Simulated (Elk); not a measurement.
# Which kernel shows the exciton? All-electron spectra of TePb (Fm-3m)

Aim: the absorption spectrum of TePb (Fm-3m) from independent particles, RPA, two TDDFT kernels and the Bethe-Salpeter equation.

Main program and level: Elk 11.2.3 (patched build); PBE with a scissors shift, linear response and BSE, all-electron APW+lo.

### Step 1. The structure

The structure is cubic, space group Fm-3m (No. 225). Conventional cell: a = 6.462 Å, b = 6.462 Å, c = 6.462 Å, α = 90.00°, β = 90.00°, γ = 90.00°. Te has 6 Pb at 3.23 Å nearest. Pb has 6 Te at 3.23 Å nearest. Farther neighbours and most contacts between anions are not listed.

The cell and positions come from the Crystallography Open Database and are kept as given unless a step says otherwise. Spin-orbit coupling is left out unless a step names it.

### Step 2. Ground state

Input file elk.in:

```
tasks
  0

xctype
  20

rgkmax
  8.5

gmaxvr
  18.0

lmaxapw
  10

lmaxo
  8

nxlo
  2

lorbcnd
  .true.

autolinengy
  .true.

tshift
  .false.

ngridk
  6 6 6

swidth
  0.0005

maxscl
  80

sppath
  './'

avec
  -0.0000000000 6.1057051087 6.1057051087
  6.1057051087 0.0000000000 6.1057051087
  6.1057051087 6.1057051087 0.0000000000

atoms
  2
  'Te.in'
  1
  0.5000000000 0.5000000000 0.5000000000
  'Pb.in'
  1
  0.0000000000 0.0000000000 0.0000000000
```

On the command line:

```console
OMP_NUM_THREADS=16 elk > log
```

Numbers of over 12 decimals in the logs are rounded to 6 here.

The program printed:

```text
┌─────────────────────────┐
│ Elk code version 11.2.3 │
└─────────────────────────┘

All units are atomic (Hartree, Bohr, etc.)

┌─────────────────────────────────────────────────┐
│ Ground-state run starting from atomic densities │
└─────────────────────────────────────────────────┘

Lattice vectors :
  -0.000000000       6.105705109       6.105705109
   6.105705109       0.000000000       6.105705109
   6.105705109       6.105705109       0.000000000

Reciprocal lattice vectors :
 -0.5145339642      0.5145339642      0.5145339642
  0.5145339642     -0.5145339642      0.5145339642
  0.5145339642      0.5145339642     -0.5145339642

Unit cell volume      :    455.2369142
Brillouin zone volume :   0.5448815896

Muffin-tin inner radius fraction :   0.1000000000E-01

Nuclei treated as point charges

Species : 1 (Te)
 parameters loaded from : Te.in
 name : tellurium
 nuclear charge    :   -52.00000000
 electronic charge :    52.00000000
 atomic mass :    232600.5708
 muffin-tin radius :    2.600000000
 number of radial points in muffin-tin :   1193
 inner part over the whole radius :   0.9992174838E-02
 number on inner part of muffin-tin    :    851
 approximate nuclear radius :   0.8944870508E-04
 number of mesh points to nuclear radius :    430
 atomic positions (lattice), magnetic fields (Cartesian) :
  1 :   0.50000000  0.50000000  0.50000000    0.00000000  0.00000000  0.00000000

Species : 2 (Pb)
 parameters loaded from : Pb.in
 name : lead
 nuclear charge    :   -82.00000000
 electronic charge :    82.00000000
 atomic mass :    377702.4943
 muffin-tin radius :    2.800000000
 number of radial points in muffin-tin :   1393
 inner part over the whole radius :   0.9993555083E-02
 number on inner part of muffin-tin    :   1001
 approximate nuclear radius :   0.1047603524E-03
 number of mesh points to nuclear radius :    525
 atomic positions (lattice), magnetic fields (Cartesian) :
  1 :   0.00000000  0.00000000  0.00000000    0.00000000  0.00000000  0.00000000

Total number of atoms per unit cell :    2
Total muffin-tin volume :    165.5744992
 ratio of muffin-tin to unit cell volume :   0.3637106176

Spin treatment :
 spin-unpolarised

Number of Bravais lattice symmetries :   48
Number of crystal symmetries         :   48
Crystal has inversion symmetry
Real symmetric eigensolver will be used

k-point grid :      6     6     6
k-point offset :    0.000000000       0.000000000       0.000000000
k-point set is reduced with full crystal symmetry group
Total number of k-points :       16

Muffin-tin radius times maximum |G+k| :    8.500000000
 using average radius
Maximum |G+k| for APW functions       :    3.148148148
Maximum (1/2)|G+k|²                   :    4.955418381
Maximum |G| for potential and density :    18.00000000
Constant for pseudocharge density :   13
 order of it for each species :   20  20
[...]
core electron kinetic       :      31261.999824759
 Coulomb                     :     -58718.144790010
 Coulomb potential           :     -47896.525362534
 nuclear-nuclear             :     -2150.4200064415
 electron-nuclear            :     -65272.550698005
 Hartree                     :      8704.8259144361
 Madelung                    :     -34769.882108743
 xc potential                :     -753.44989749290
 exchange                    :     -558.64758827856
 correlation                 :     -7.861113
 electron entropic           :    -0.10359317894296E-11
 total energy                :     -27726.231431314

Difference between fixed linearisation and Fermi energies (dlefe) :  -0.1788787175

Density of states at Fermi energy :   0.1998846642E-06
 (states/Hartree/unit cell)

Estimated indirect band gap :   0.2847988951E-01
 from k-point 4 to k-point 4
Estimated direct band gap   :   0.2847988951E-01
 at k-point 4

Charges :
 core                        :    104.0000000
 valence                     :    30.00000000
 interstitial                :    3.834974153
 muffin-tins (core leakage)
  species : 1 (Te)
   atom 1                    :    50.08056567     (  0.4024498072E-03)
  species : 2 (Pb)
   atom 1                    :    80.08446017     (  0.1218128276E-02)
 total in muffin-tins        :    130.1650258
 total calculated charge     :    133.9983226
 total charge                :    134.0000000
 error                       :   0.1677429192E-02

[... loops left out ...]

┌──────────────────┐
│ Loop number : 15 │
└──────────────────┘

Energies :
 Fermi                       :     0.197317
 sum of occupied eigenvalues :     -17075.825357695
 electron kinetic            :      31558.158694533
 core electron kinetic       :      31260.476424369
 Coulomb                     :     -58717.240993902
 Coulomb potential           :     -47893.108115164
 nuclear-nuclear             :     -2150.4200064415
 electron-nuclear            :     -65273.620581430
 Hartree                     :      8706.7995939691
 Madelung                    :     -34770.686936320
 xc potential                :     -740.87593706383
 exchange                    :     -558.65778797250
 correlation                 :     -7.862144
 electron entropic           :    -0.10359344219855E-11
 total energy                :     -27725.602231030

Difference between fixed linearisation and Fermi energies (dlefe) :  -0.1797665124

Density of states at Fermi energy :   0.1998849478E-06
 (states/Hartree/unit cell)

Estimated indirect band gap :   0.2679661476E-01
 from k-point 4 to k-point 4
Estimated direct band gap   :   0.2679661476E-01
 at k-point 4

Charges :
 core                        :    104.0000000
 valence                     :    30.00000000
 interstitial                :    3.806892968
 muffin-tins (core leakage)
  species : 1 (Te)
   atom 1                    :    49.97329302     (  0.4002710435E-03)
  species : 2 (Pb)
   atom 1                    :    80.21981401     (  0.1172802974E-02)
 total in muffin-tins        :    130.1931070
 total calculated charge     :    133.9983760
 total charge                :    134.0000000
 error                       :   0.1623983216E-02

┌──────────────────────────────┐
│ Self-consistent loop stopped │
└──────────────────────────────┘

Warning : core states of species 1 leak from the muffin-tin :   0.4002710435E-03

Warning : core states of species 2 leak from the muffin-tin :   0.1172802974E-02

Wrote STATE.OUT
```

The job ended after 7.8 s (16 threads of Arm Neoverse V2, shared host; peak memory 0.46 GiB).

Gap 0.73 eV, least direct gap 0.73 eV on this mesh.

### Step 3. TB09 potential

The TB09 potential is fitted to give wider gaps than a GGA at the cost of a density functional; the difference of the two least direct gaps sets the scissors shift.

elk.in: that of step 2 with these lines changed.

```diff
@@ -4,3 +4,3 @@
 xctype
-  20
+  100 208 12
 
@@ -18,9 +18,3 @@
 
-nxlo
-  2
-
 lorbcnd
-  .true.
-
-autolinengy
   .true.
@@ -37,3 +31,12 @@
 maxscl
-  80
+  35
+
+mixtype
+  3
+
+epspot
+  1.e-5
+
+epsengy
+  1.0
```

On the command line:

```console
OMP_NUM_THREADS=16 elk > log
```

The program printed:

```text
┌─────────────────────────┐
│ Elk code version 11.2.3 │
└─────────────────────────┘

All units are atomic (Hartree, Bohr, etc.)

┌─────────────────────────────────────────────────┐
│ Ground-state run starting from atomic densities │
└─────────────────────────────────────────────────┘

Lattice vectors :
  -0.000000000       6.105705109       6.105705109
   6.105705109       0.000000000       6.105705109
   6.105705109       6.105705109       0.000000000

Reciprocal lattice vectors :
 -0.5145339642      0.5145339642      0.5145339642
[...]
species : 2 (Pb)
   atom 1                    :    80.17880652     (  0.1124932450E-02)
 total in muffin-tins        :    130.2181397
 total calculated charge     :    133.9984344
 total charge                :    134.0000000
 error                       :   0.1565623884E-02

Tran-Blaha '09 constant c :    1.203911916

┌──────────────────────────────┐
│ Self-consistent loop stopped │
└──────────────────────────────┘

Warning : core states of species 1 leak from the muffin-tin :   0.3831918623E-03

Warning : core states of species 2 leak from the muffin-tin :   0.1124932450E-02

Wrote STATE.OUT
[key lines of the parts left out:]
total energy                :     -27158.716039850
```

The job ended after 40 s (16 threads; peak memory 0.56 GiB).

Gap 1.11 eV, least direct gap 1.11 eV on this mesh. The potential's own target was not met, but the gap had settled. The shift taken is 0.381 eV.

### Step 4. Shifted mesh for spectra

Spectra converge faster on a mesh shifted off the symmetry points, so the states are solved again there.

elk.in: that of step 3 with these lines changed.

```diff
@@ -4,3 +4,3 @@
 xctype
-  100 208 12
+  20
 
@@ -18,3 +18,9 @@
 
+nxlo
+  2
+
 lorbcnd
+  .true.
+
+autolinengy
   .true.
@@ -24,4 +30,7 @@
 
+spinorb
+  .true.
+
 ngridk
-  6 6 6
+  4 4 4
 
@@ -31,12 +40,9 @@
 maxscl
-  35
+  80
 
-mixtype
-  3
+vkloff
+  0.05 0.15 0.25
 
-epspot
-  1.e-5
-
-epsengy
-  1.0
+nempty
+  10
```

On the command line:

```console
OMP_NUM_THREADS=16 elk > log
```

The program printed:

```text
┌─────────────────────────┐
│ Elk code version 11.2.3 │
└─────────────────────────┘

All units are atomic (Hartree, Bohr, etc.)

┌─────────────────────────────────────────────────┐
│ Ground-state run starting from atomic densities │
└─────────────────────────────────────────────────┘

Lattice vectors :
  -0.000000000       6.105705109       6.105705109
   6.105705109       0.000000000       6.105705109
   6.105705109       6.105705109       0.000000000

Reciprocal lattice vectors :
 -0.5145339642      0.5145339642      0.5145339642
[...]
species : 1 (Te)
   atom 1                    :  -0.4294566690E-25 -0.1210885544E-24 -0.1502404357E-24
  species : 2 (Pb)
   atom 1                    :  -0.2399338450E-23  0.1817762547E-23  0.7687080471E-25
 total in muffin-tins        :  -0.2442284117E-23  0.1696673993E-23 -0.7336963101E-25
 total moment                :  -0.2483954001E-23  0.2220990712E-23 -0.3471936717E-24

┌──────────────────────────────┐
│ Self-consistent loop stopped │
└──────────────────────────────┘

Warning : core states of species 1 leak from the muffin-tin :   0.3998874627E-03

Warning : core states of species 2 leak from the muffin-tin :   0.1173525576E-02

Wrote STATE.OUT
[key lines of the parts left out:]
total energy                :     -27725.612848212
```

It took 45 s on 16 threads; peak memory 1.5 GiB.

Gap 0.53 eV, least direct gap 0.53 eV on this mesh.

### Step 5. Independent particles

The simplest spectrum: a sum over transitions, no local fields.

elk.in: that of step 4 with these lines changed.

```diff
@@ -1,3 +1,4 @@
 tasks
-  0
+  120
+  121
 
@@ -36,8 +37,2 @@
 
-swidth
-  0.0005
-
-maxscl
-  80
-
 vkloff
@@ -47,2 +42,20 @@
   10
+
+swidth
+  0.00551
+
+scissor
+  0.01399
+
+gmaxrf
+  2.5
+
+wplot
+  202 100 0
+  0.0 0.3715
+
+optcomp
+  1 1
+  2 2
+  3 3
```

On the command line:

```console
OMP_NUM_THREADS=16 elk > log
```

The program printed:

```text
┌─────────────────────────────────┐
│ Elk code version 11.2.3 started │
└─────────────────────────────────┘

Info(readinput): the functional depends on the density's gradient
 muffin-tin radial points multiplied by    2.00000
 (not where nrmtscf is given)

┌────────────────────┐
│ Current task : 120 │
└────────────────────┘

Warning(chksvso): spin-orbit splittings by the second variation are low [figures from our tests cut]: local-orbitals by j (lorbdm 7 and 8, zora) mend levels alone

Warning(init1): few empty states an atom for a second variation :    10.00000000
[...]
Warning(chksvso): spin-orbit splittings by the second variation are low [figures from our tests cut]: local-orbitals by j (lorbdm 7 and 8, zora) mend levels alone

Warning(init1): few empty states an atom for a second variation :    10.00000000
 they are its basis, with spin, DFT+U, afieldc (12 by default), in Hartree-Fock and RDMFT; 30 and more for pressures
Info(dielectric): 1 of 64 k-points
Info(dielectric): 2 of 64 k-points
[... further progress lines ...]

Info(dielectric):
 dielectric tensor written to EPSILON_ij.OUT
 optical conductivity written to SIGMA_ij.OUT
 for components
  i = 1, j = 1
  i = 2, j = 2
  i = 3, j = 3

┌──────────────────┐
│ Elk code stopped │
└──────────────────┘
```

The job ended after 4.5 s (16 threads; peak memory 0.54 GiB).

ε(0) = 41.31, tallest peak 56.5 at 1.90 eV.

### Step 6. RPA with local fields

Local fields come in through the Hartree kernel.

elk.in: that of step 5 with these lines changed.

```diff
@@ -1,4 +1,3 @@
 tasks
-  120
-  121
+  320
 
@@ -50,3 +49,3 @@
 gmaxrf
-  2.5
+  1.5
 
@@ -60,2 +59,5 @@
   3 3
+
+fxctype
+  1
```

On the command line:

```console
OMP_NUM_THREADS=16 elk > log
```

The program printed:

```text
┌─────────────────────────────────┐
│ Elk code version 11.2.3 started │
└─────────────────────────────────┘

Info(readinput): the functional depends on the density's gradient
 muffin-tin radial points multiplied by    2.00000
 (not where nrmtscf is given)

┌────────────────────┐
│ Current task : 320 │
└────────────────────┘

Warning(chksvso): spin-orbit splittings by the second variation are low [figures from our tests cut]: local-orbitals by j (lorbdm 7 and 8, zora) mend levels alone

Warning(init1): few empty states an atom for a second variation :    10.00000000
[...]
Info(tddftlr): 1 of 64 k-points
Info(tddftlr): 7 of 64 k-points
[... further progress lines ...]

Info(tddftlr):
 Dielectric tensor written to EPSILON_TDDFT_ij.OUT
 Inverse written to EPSINV_TDDFT_ij.OUT
 Macroscopic part written to EPSM_TDDFT_ij.OUT
 for components
  i = 1, j = 1
  i = 2, j = 2
  i = 3, j = 3

 Faraday angle parameters Δδ and Δβ written to FARADAY.OUT
 MOKE Kerr angle written to KERR_TDDFT.OUT
 Magnetic linear dichroism (MLD) spectrum written to MLD.OUT

 Note that the q-vector is zero and therefore the head of the
 tensor is a 3 × 3 matrix and the wings are 3 × ngrf matrices

┌──────────────────┐
│ Elk code stopped │
└──────────────────┘
```

Wall time 9.9 s (16 threads); peak memory 0.72 GiB.

ε(0) = 40.25, tallest peak 54.9 at 1.90 eV.

### Step 7. Bootstrap kernel

The bootstrap kernel is long-ranged and tied to the screening, and can bind an exciton.

elk.in: that of step 6 with these lines changed.

```diff
@@ -61,3 +61,3 @@
 fxctype
-  1
+  210
```

On the command line:

```console
OMP_NUM_THREADS=16 elk > log
```

The program printed:

```text
┌─────────────────────────────────┐
│ Elk code version 11.2.3 started │
└─────────────────────────────────┘

Info(readinput): the functional depends on the density's gradient
 muffin-tin radial points multiplied by    2.00000
 (not where nrmtscf is given)

┌────────────────────┐
│ Current task : 320 │
└────────────────────┘

Warning(chksvso): spin-orbit splittings by the second variation are low [figures from our tests cut]: local-orbitals by j (lorbdm 7 and 8, zora) mend levels alone

Warning(init1): few empty states an atom for a second variation :    10.00000000
[...]
Info(tddftlr): 1 of 64 k-points
Info(tddftlr): 5 of 64 k-points
[... further progress lines ...]

Info(tddftlr):
 Dielectric tensor written to EPSILON_TDDFT_ij.OUT
 Inverse written to EPSINV_TDDFT_ij.OUT
 Macroscopic part written to EPSM_TDDFT_ij.OUT
 for components
  i = 1, j = 1
  i = 2, j = 2
  i = 3, j = 3

 Faraday angle parameters Δδ and Δβ written to FARADAY.OUT
 MOKE Kerr angle written to KERR_TDDFT.OUT
 Magnetic linear dichroism (MLD) spectrum written to MLD.OUT

 Note that the q-vector is zero and therefore the head of the
 tensor is a 3 × 3 matrix and the wings are 3 × ngrf matrices

┌──────────────────┐
│ Elk code stopped │
└──────────────────┘
```

Wall time 10 s (16 threads); peak memory 0.72 GiB.

ε(0) = 41.18, tallest peak 55.6 at 1.90 eV.

### Step 8. Adiabatic LDA kernel

A local kernel lacks the 1/q² term that binds excitons in a solid.

elk.in: that of step 7 with these lines changed.

```diff
@@ -61,3 +61,3 @@
 fxctype
-  210
+  3
```

On the command line:

```console
OMP_NUM_THREADS=16 elk > log
```

The program printed:

```text
┌─────────────────────────────────┐
│ Elk code version 11.2.3 started │
└─────────────────────────────────┘

Info(readinput): the functional depends on the density's gradient
 muffin-tin radial points multiplied by    2.00000
 (not where nrmtscf is given)

┌────────────────────┐
│ Current task : 320 │
└────────────────────┘

Warning(chksvso): spin-orbit splittings by the second variation are low [figures from our tests cut]: local-orbitals by j (lorbdm 7 and 8, zora) mend levels alone

Warning(init1): few empty states an atom for a second variation :    10.00000000
[...]
Info(tddftlr): 1 of 64 k-points
Info(tddftlr): 3 of 64 k-points
[... further progress lines ...]

Info(tddftlr):
 Dielectric tensor written to EPSILON_TDDFT_ij.OUT
 Inverse written to EPSINV_TDDFT_ij.OUT
 Macroscopic part written to EPSM_TDDFT_ij.OUT
 for components
  i = 1, j = 1
  i = 2, j = 2
  i = 3, j = 3

 Faraday angle parameters Δδ and Δβ written to FARADAY.OUT
 MOKE Kerr angle written to KERR_TDDFT.OUT
 Magnetic linear dichroism (MLD) spectrum written to MLD.OUT

 Note that the q-vector is zero and therefore the head of the
 tensor is a 3 × 3 matrix and the wings are 3 × ngrf matrices

┌──────────────────┐
│ Elk code stopped │
└──────────────────┘
```

It took 13 s on 16 threads; peak memory 0.72 GiB; 2 min of CPU time.

ε(0) = 40.45, tallest peak 55.1 at 1.90 eV.

### Step 9. Inverse dielectric matrix

The static inverse dielectric matrix screens the electron-hole attraction in the next steps.

elk.in: that of step 8 with these lines changed.

```diff
@@ -1,3 +1,3 @@
 tasks
-  320
+  180
 
@@ -49,3 +49,3 @@
 gmaxrf
-  1.5
+  2.5
 
@@ -59,5 +59,2 @@
   3 3
-
-fxctype
-  3
```

On the command line:

```console
OMP_NUM_THREADS=16 elk > log
```

The program printed:

```text
┌─────────────────────────────────┐
│ Elk code version 11.2.3 started │
└─────────────────────────────────┘

Info(readinput): the functional depends on the density's gradient
 muffin-tin radial points multiplied by    2.00000
 (not where nrmtscf is given)

┌────────────────────┐
│ Current task : 180 │
└────────────────────┘

Warning(chksvso): spin-orbit splittings by the second variation are low [figures from our tests cut]: local-orbitals by j (lorbdm 7 and 8, zora) mend levels alone

Warning(init1): few empty states an atom for a second variation :    10.00000000
 they are its basis, with spin, DFT+U, afieldc (12 by default), in Hartree-Fock and RDMFT; 30 and more for pressures

Info(epsinv): 1 of 8 q-points
Info(epsinv): 2 of 8 q-points
[... further progress lines ...]

Info(writeepsinv):
 inverse RPA dielectric function, ϵ⁻¹(G,G',q,w), written to EPSINV.OUT

┌──────────────────┐
│ Elk code stopped │
└──────────────────┘
```

It took 2 min on 16 threads; peak memory 0.73 GiB.

[end of part 1 of 2]

[Paths, hosts, dates, memory and timing lines, banners, echoed tables and standing remarks are left out of the program output.]

[Logs are printed without paths, hosts, clocks, repeated set-up lines and the standing remarks that a program may print on its own settings, such as how far it seeks lower states.]

[Runs of the session that timed out or met a known fault of the program may be left out.]

[Hosts, paths, dates, database ids (printed as entryN), source tags and the programs' standing remarks are cut or masked in the printed files.]
